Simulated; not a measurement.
Records of electronic-structure calculations.

```cif
data_cerh3
_symmetry_space_group_name_H-M 'Pm-3m'
_symmetry_Int_Tables_number 221
_cell_length_a 4.0228
_cell_length_b 4.0228
_cell_length_c 4.0228
_cell_angle_alpha 90.000
_cell_angle_beta 90.000
_cell_angle_gamma 90.000
_cell_volume 65.10
loop_
_atom_site_label
_atom_site_type_symbol
_atom_site_symmetry_multiplicity
_atom_site_Wyckoff_symbol
_atom_site_fract_x
_atom_site_fract_y
_atom_site_fract_z
_atom_site_occupancy
Ce1 Ce 1 a 0.00000 0.00000 0.00000 1
Rh1 Rh 3 c 0.50000 0.50000 0.00000 1
_calc_subject 'Effective band structure of CeRh3'
_calc_method 'DFT, LDA+U, plane-wave PAW, default files, scalar-relativistic'
_calc_program 'unnamed code'
_calc_settings 'cutoff 420 eV, 8×8×8 k-mesh, Fermi-Dirac occupations, smearing width 0.05 eV, collinear spin, photon energies (21.2, 60, 1486.7, 5950) eV, gaussian fwhm 0.6 eV, lorentzian fwhm at zero 0.1 eV, lorentzian slope 0.08 eV per eV, sample temperature 300 K, light unpolarised, analyser angle 90 deg from the beam (unpolarised) or the polarisation (linear), emission gaussian fwhm 0.8 eV, DOS k mesh 12×12×12, DOS method tetrahedron, spectral half width 0.1 eV, supercell matrix ([-1, 1, 1], [1, -1, 1], [1, 1, -1]), primitive lattice ([0.0, 2.0114, 2.0114], [2.0114, 0.0, 2.0114], [2.0114, 2.0114, 0.0]) Å, paw, starting moments 1 0.6 0.6 0.6 μB'
_calc_cost '1 run, 52 s in all on 4 threads of Intel Xeon Platinum 8259CL at 2.50GHz (Skylake/Cascade Lake), shared host (the runs of this entry)'
_calc_notes 'In doubt: a part-filled 4f shell, where there is one, can sit in one of many states, so energies may not be the lowest and differences between runs may mislead; derivatives with an open 4f shell can jump between states, which bears on forces and vibrations. The program’s warnings: filled band counts differ across k points, given moment on shells and open shell order search. Band theory can’t give the multiplets or the screened and unscreened peaks that open f shells show in photoemission, so the f part is a rough guide. Spin–orbit coupling is left out, which matters for the heavy atoms here.'
_calc_least_gap_of_the_main_run_on_its_meshes_and_path 'under 0.05 eV or none'
_calc_weight_of_the_stored_levels_near_the_edges_6_ev_each_way_at_most_held_by_levels_of_under_half_a_state '52 %, in 25.9 levels a point'
_calc_strongest_listed_peak_within_13_ev_of_the_zero_at_1486p7_ev '1.6 eV binding, mostly Rh 4d'
_calc_strongest_listed_peak_within_13_ev_of_the_zero_at_21p2_ev '1.6 eV binding, mostly Rh 4d'
_calc_rh_4d_centre_of_the_filled_part '-2.48 eV (8.2 states an atom)'
```

[Logs are printed without paths, hosts, clocks, repeated set-up lines and the standing remarks that a program may print on its own settings, such as how far it seeks lower states.]

[Hosts, paths, dates, database ids (printed as entryN), source tags and the programs' standing remarks are cut or masked in the printed files.]

[Maps of the electrostatic potential energy from the program leave out the sawtooth potential of an applied field or a dipole correction, so their vacuum need not be flat; work functions include it.]
